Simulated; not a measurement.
# The substitutional impurity F_O in SiO2 (P3_121) at charge +1, part 2 of 2

Wanted: the geometry of F_O at charge +1 in SiO2 (P3_121), and the states that it brings. We take a cell of 72 host atoms with 1 O taken out and 1 F put in.

Plane-wave PAW DFT, r2SCAN; relaxation and single points of a defect supercell at fixed charge in a uniform background.

So far: The structure; Relaxing the atoms, r2SCAN.

### 3. Single point on the relaxed structure

Level of this step: plane-wave PAW DFT, r2SCAN; single point of a charged defect supercell on the structure relaxed with r2SCAN; PAW set soft_1.

The relaxed structure is kept and the sampling changed to a 2×2×2 shifted mesh. This run also reports how far each state near the gap is spread.

The sampling is now a 2×2×2 shifted mesh.

Input file qp1.point/input.yaml:

```yaml
crystal:
  checkpoint: "../qp1.relax.run"
  host: checkpoint
total_charge: 1
basis:
  ecutwfc: 500
  xc_grid: 2
hamiltonian:
  xc: r2scan
  pseudopotentials: { kind: paw, paw: { folder: soft_1 } }
kpoints:
  mp_grid: { grid: [2, 2, 2], shift: [0.5, 0.5, 0.5] }
scf:
  occupations: { method: fermi_dirac, width: 0.01 }
  max_iter: 80
output:
  forces: true
  eigenvalues: true
  charged_corrections:
    epsilon: [2.49, 2.49, 2.52]
    static_epsilon: [4.64, 4.64, 4.86]
    defect_position: [0.293394, 0.427913, 0.558959]
  eigenstates: { localisation: true }
  populations: true
  band_densities: [{ bands: [v1, v1] }, { bands: [c1, c1] }]
  write_density: true
  write_potential: true
  volumetric_format: npy
checkpoint:
  read: "../qp1.relax.run"
  write: "../qp1.point.run"
  compress: false
  write_wavefunctions: false
  write_every: 100000
```

The run is started by

```console
dft run input.yaml --threads 4 --pin off --max-ram 15073MiB --backend cpu --events-out ev --progress --plain --runs-dir out
```

Numbers of over 12 decimals in the logs are rounded to 6 here.

Output:

```text
[...]
crystal.checkpoint: the structure is that of <dir>, a `relax` run, at its step 7: its result, under r2scan at a charge of 1 e; 72 atoms read, 0 with a starting moment; crystal.structure_sha256 for this input is
[...]
Crystal: 72 atoms, lattice volume = 908.797 Å³
Basis set: ecut = 500 eV, 23025 PW (Γ), exchange–correlation on 144×144×160 points (8 copies of the dense FFT grid, shifted against one another)
Bands: 264, of which v1, the nominal top of the filled ones, is band 192 counted from 1 (191 counted from 0)
Symmetry: 1 space group operations
[...]
k-points: 4 of 8 (time reversal used)
[...]
Stability of the state it starts from, as read at its close in the unpolarized treatment: not read negative (Ritz values of 1 − χ₀K, real part plus size of imaginary part, from 0.95 to 1.4, by its mixing steps under no symmetry)
[...]
SCF iter   4: F=-42967.432413 eV  HF=-42967.432413 eV  |F-HF|=8.99e-9  |Δ(HF+E_count)|=   4.09e-8  Δρ=1.72e-6  dr2=2.56e-8  dr2_τ=1.18e-9  ethr=2.60e-11  ⟨swp⟩=13.5  Hψ=8481  notcnv=0
SCF 1 converged in 4 iterations: F = -42967.432413 eV  dr2 = 2.56e-8
[...]
SCF converged after 4 iterations
Free energy (F): -42967.432413 eV
[...]
Internal energy: -42967.432413 eV  (E = F + TS)
E sigma→0 (E₀):  -42967.432413 eV
Fermi energy:    5.415631 eV
[...]
--- Forces (eV/Å), atoms counted from 1 ---
  atom   1  Si    -0.00132294    -0.00093027    -0.00026342
  atom   2  Si    -0.00068189    -0.00324275    -0.00263724
  [... 1 atom left out ...]
  atom   4  O      0.00332851    -0.00116576     0.00454311
  [... 4 atoms left out ...]
  atom   9  O     -0.00079973     0.00074328    -0.00043098
  atom  10  Si    -0.00503486     0.00054263     0.00083256
  [... 3 atoms left out ...]
  atom  14  F     -0.00142287    -0.00748229    -0.00070742
  atom  15  O     -0.00202758     0.00956961    -0.00113157
  atom  16  O     -0.00328428     0.00416423    -0.00524671
  [... 9 atoms left out ...]
  atom  26  O      0.00656396     0.00081344    -0.00060375
  [... 3 atoms left out ...]
  atom  30  Si     0.00039373    -0.00301924     0.00235803
  [... 3 atoms left out ...]
  atom  34  O     -0.00331755    -0.00001609    -0.00264756
  atom  35  O      0.00426681    -0.00165232    -0.00166934
  [... 37 atoms left out ...]
  max |Σ_I F_I| component: 8.33e-4 eV/Å
[...]
F Makov-Payne    = n/a  (the rows are of the electrons' constant alone; dft place-levels tells what screens the charge)
[...]
--- Band table (eV) ---
[...]
[... further k-points left out ...]
--- Löwdin populations: 72 sites ---
  site symbol       q [e]
     0     Si      2.1934
     1     Si      2.1861
  [... 1 atom left out ...]
     3      O      6.7748
  [... 4 atoms left out ...]
     8      O      6.7735
     9     Si      2.1360
  [... 3 atoms left out ...]
    13      F      7.3920
    14      O      6.7730
    15      O      6.7730
  [... 9 atoms left out ...]
    25      O      6.7930
  [... 3 atoms left out ...]
    29     Si      2.1394
  [... 3 atoms left out ...]
    33      O      6.7736
    34      O      6.7703
  [... 37 atoms left out ...]
  spilling = 0.013511 (of n_electrons = 384.000000)
--- Band densities, each state counted as filled ---
  window                                       electrons  max residual (eV)  cut levels
  bands: [v1, v1]                               2.000000             3.4e-9           0
  bands: [c1, c1]                               2.000000             1.6e-4           0
```

Run time: 1.9 min. Hardware: 4 threads of Arm Neoverse V1, shared host; peak memory 5.4 GiB; 7.4 min of CPU time.

Under r2SCAN at a 2×2×2 shifted mesh the largest force component on this structure is 0.01 eV/Å.

From eigenstates.tsv, first k-point; energies on the run's zero. The participation number counts the atoms that a state is spread over, of 72; bands count from 0.

| spin | band | energy (eV) | occupation | participation | largest share on | share |
| --- | --- | --- | --- | --- | --- | --- |
| both | 186 | 1.873 | 2.00 | 27.9 | O72 | 0.09 |
| both | 187 | 1.946 | 2.00 | 28.9 | O5 | 0.08 |
| both | 188 | 1.959 | 2.00 | 29.8 | O59 | 0.08 |
| both | 189 | 1.996 | 2.00 | 33.1 | O25 | 0.07 |
| both | 190 | 2.024 | 2.00 | 30.6 | O18 | 0.06 |
| both | 191 | 2.044 | 2.00 | 25.4 | O41 | 0.08 |
| both | 192 | 9.096 | 0.00 | 27.0 | F14 | 0.10 |
| both | 193 | 9.804 | 0.00 | 46.8 | F14 | 0.05 |
| both | 194 | 10.091 | 0.00 | 52.4 | O9 | 0.04 |
| both | 195 | 10.302 | 0.00 | 52.6 | O13 | 0.04 |
| both | 196 | 10.697 | 0.00 | 41.9 | Si10 | 0.07 |

Under r2SCAN at the first k-point of a 2×2×2 shifted mesh, the highest filled state is spread over 25 of 72 atoms, and the lowest empty one, 7.05 eV above it, is spread over 27 of 72 atoms.

Valence electrons by atom (Löwdin), nearest atoms first, with the excess over far atoms of the same element, which can also hold differences between inequivalent host sites (the log counts sites from 0):

```csv
atom,distance from the centre (Å),electrons,excess
F14,0.11,7.392,-
Si30,1.76,2.139,-0.053
Si10,1.77,2.136,-0.057
O34,2.53,6.774,-0.014
O4,2.60,6.775,-0.012
O15,2.61,6.773,-0.014
O9,2.63,6.774,-0.014
O35,2.64,6.770,-0.017
```

Smooth density of the highest filled band in the bc plane at fractional x = 0.293, through the centre, with atoms of Si and O and F within 0.45 Å of it.

Ten steps, logarithmic in the rise over the least value, from '_' (0.00 × 1e-2 Å⁻³) to '@' (3.68 × 1e-2 Å⁻³), each cell a mean:
```
::..____......______..::----..____________________::==--
__________....______________________________..______....
....____________________________________________________
------::______________________________________________..
==**++==..__________________......__________________..::
--****==..____________________....__________________..::
..--==::..______________________________________________
__....__________________________________________________
__________..________________________....__________....__
________....______________________..::..________::++++::
________________________..______________________..**##--
________________________________________..________::--::
____________________________________..::::______________
______________________________________....__....________
....________________________......______________________
----::..__________________..--====--..______________..::
++++++--..______________..::++####++::____________..::==
--++**==..______________..::--****==::______________::--
..--==::____..________________::--::__....______________
........::----::______....________..--==--::______......
____..--++**++--__..--====::______::++**++--..__--====::
..__..--++**==::__::++%%%%==______::==++==--__::**%%##--
==..__..::--::..__::==%%@@##--..__..........__::++%%@@%%
==::____......______..++%%**--..______________....++%%##
```
Columns run along b (9.8 Å), rows up along c (10.8 Å). Atoms in or near the plane, at fractional coordinates: Si at (0.27, 0.00), O at (0.43, 0.06), Si at (0.25, 0.49), F at (0.42, 0.57), Si at (0.77, 0.00), O at (0.93, 0.06), Si at (0.77, 0.50), O at (0.92, 0.56).

Smooth density of the lowest empty band in the bc plane at fractional x = 0.293, through the centre, with atoms of Si and O and F within 0.45 Å of it.

Values in units of 1e-2 Å⁻³, 13 rows by 16 columns, each cell a mean:
```
0.1 0.1 0.1 0.1 0.1 0.2 0.1 0.1 0.2 0.2 0.2 0.1 0.1 0.2 0.1 0.1
0.1 0.1 0.1 0.1 0.1 0.2 0.3 0.2 0.2 0.3 0.3 0.2 0.1 0.1 0.2 0.1
0.1 0.1 0.1 0.3 0.3 0.4 0.5 0.2 0.4 0.2 0.4 0.5 0.3 0.2 0.2 0.1
0.1 0.1 0.2 0.3 0.5 0.9 1.3 1.5 0.6 0.4 0.6 0.5 0.4 0.4 0.3 0.2
0.3 0.4 0.2 0.1 0.6 0.7 1.0 2.8 4.9 2.0 0.3 0.1 0.3 0.2 0.2 0.1
0.2 0.3 0.2 0.3 2.3 1.8 9.3 4.0 1.8 1.1 0.2 0.2 0.5 0.2 1.9 1.4
0.3 0.6 0.9 0.9 1.9 4.5 1.4 0.5 0.7 0.7 0.3 0.3 0.2 0.2 0.2 0.2
0.3 0.5 0.7 0.6 0.7 1.8 1.4 0.8 0.5 0.4 0.3 0.2 0.1 0.3 0.2 0.2
0.1 0.1 0.3 0.4 0.3 0.4 0.4 0.2 0.1 0.1 0.1 0.2 0.1 0.2 0.2 0.1
0.1 0.1 0.1 0.2 0.3 0.3 0.2 0.1 0.2 0.1 0.1 0.2 0.2 0.2 0.2 0.1
0.1 0.1 0.1 0.1 0.1 0.2 0.2 0.2 0.1 0.2 0.1 0.1 0.1 0.1 0.1 0.2
0.1 0.1 0.0 0.0 0.1 0.1 0.3 0.3 0.1 0.1 0.0 0.0 0.1 0.0 0.3 0.3
0.0 0.1 0.1 0.1 0.1 0.1 0.5 0.6 0.0 0.1 0.1 0.1 0.1 0.1 0.5 0.4
```
Columns run along b (9.8 Å), rows up along c (10.8 Å). Atoms in or near the plane, at fractional coordinates: Si at (0.27, 0.00), O at (0.43, 0.06), Si at (0.25, 0.49), F at (0.42, 0.57), Si at (0.77, 0.00), O at (0.93, 0.06), Si at (0.77, 0.50), O at (0.92, 0.56).

Electrostatic potential energy in the bc plane at fractional x = 0.293, through the centre, with atoms of Si and O and F within 0.45 Å of it. With pseudopotentials it is smooth inside the atoms' cores, unlike the true potential.

Ten even steps from '_' (-33 eV) to '@' (10 eV), each cell a mean:
```
@@@@@@@@%%**::......**%%@@@@@@@@@@@@%%**::......++%%@@@@
@@@@@@@@@@%%**====**%%@@@@@@@@@@@@@@@@%%**====++%%@@@@@@
@@@@@@@@@@@@@@%%%%%%@@@@@@@@@@@@@@@@@@@@%%%%%%%%@@@@@@@@
@@@@@@@@@@@@@@@@@@@@@@@@@@@@@@@@@@@@@@@@@@@@@@@@@@@@@@@@
##**%%@@@@@@@@@@@@@@@@@@@@@@##**%%@@@@@@@@@@@@@@@@@@@@@@
++==**%%@@@@@@@@@@@@@@@@@@%%++==**%%@@@@@@@@@@@@@@@@@@%%
::::++%%@@@@@@@@@@@@@@@@%%**::::==##%%@@@@@@@@@@@@@@##++
____::##%%@@@@@@@@@@@@%%##==____..**%%@@@@@@@@@@@@%%**::
....==####%%@@@@@@@@%%##++++::..--##%%%%@@@@@@@@@@##**--
****##%%##########%%==____::****##%%####%%####%%++..__::
%%%%@@@@%%**--..::++..____::%%%%@@@@%%##++::..==::____..
@@@@@@@@%%==__..__..++----##@@@@@@@@%%**....::__==----**
@@@@@@@@%%==__..__::**%%@@@@@@@@@@@@%%**......__++%%@@@@
@@@@@@@@%%##==--==**%%@@@@@@@@@@@@@@@@%%**----++##@@@@@@
@@@@@@@@@@%%%%%%%%%%@@@@@@@@@@@@@@@@@@@@%%%%%%%%@@@@@@@@
@@@@@@@@@@@@@@@@@@@@@@@@@@@@@@@@@@@@@@@@@@@@@@@@@@@@@@@@
##++##@@@@@@@@@@@@@@@@@@@@@@##**%%@@@@@@@@@@@@@@@@@@@@@@
==--**%%@@@@@@@@@@@@@@@@@@%%++--**%%@@@@@@@@@@@@@@@@@@%%
----++%%@@@@@@@@@@@@@@@@%%**----++##@@@@@@@@@@@@@@@@%%**
____::**%%@@@@@@@@@@@@@@##--____::**%%@@@@@@@@@@@@@@##--
..__--##%%%%@@@@@@@@@@%%**==..__--##%%%%@@@@@@@@@@%%##==
++**##%%##########%%**::__::++++##%%##########%%**::__::
##%%@@@@%%##==....----______##%%@@@@%%##==::..----______
@@@@@@@@%%**..::::__==--::++@@@@@@@@%%**..::::__==::::++
```
Columns run along b (9.8 Å; values clipped at the 3rd and 97th percentile), rows up along c (10.8 Å). Atoms in or near the plane, at fractional coordinates: Si at (0.27, 0.00), O at (0.43, 0.06), Si at (0.25, 0.49), F at (0.42, 0.57), Si at (0.77, 0.00), O at (0.93, 0.06), Si at (0.77, 0.50), O at (0.92, 0.56).

### 4. Summary of results

```yaml
charge: +1
total_moment: none, the run has no spin polarisation
energy_gained_in_the_first_finished_relaxation_of_this_state_as_set_up: 4.85 eV, from the randomly displaced start
largest_displacement_from_the_ideal_sites: 0.16 Å
neighbours_of_f14: Si 1.74, Si 1.77, O 2.57, O 2.59, O 2.60, O 2.60, O 2.60, O 2.62 Å
move_of_f14_off_its_site: 0.11 Å
highest_filled_state_at_the_first_k_point: spread over 25 of 72 atoms
lowest_empty_state_at_the_first_k_point: 7.05 eV above it, spread over 27 of 72 atoms
```

What this shows: At charge +1 the cell relaxes by 4.85 eV from its start (a figure that depends in part on that start) in its first finished relaxation; after the last one (r2SCAN) atoms stand up to 0.16 Å from the ideal sites; at the first k-point the highest filled state is spread over 25 of 72 atoms and the lowest empty one lies 7.05 eV above it. The energy fell by 4.848 eV from the randomly displaced start; against the sites as typed, Si10 ends farthest off, by 0.16 Å, once the mean shift is taken out. Keep in mind: r2SCAN makes the gap too small and tends to spread out bound carriers.

[Logs are printed without paths, hosts, clocks, repeated set-up lines and the standing remarks that a program may print on its own settings, such as how far it seeks lower states.]

[Hosts, paths, dates, database ids (printed as entryN), source tags and the programs' standing remarks are cut or masked in the printed files.]

[A defect's name tells the site on which it was built; relaxed atoms can leave that site.]

[For some hosts the program warned that the k-mesh of the response run may be too coarse for force constants and the static dielectric constant; such warnings are not shown here.]
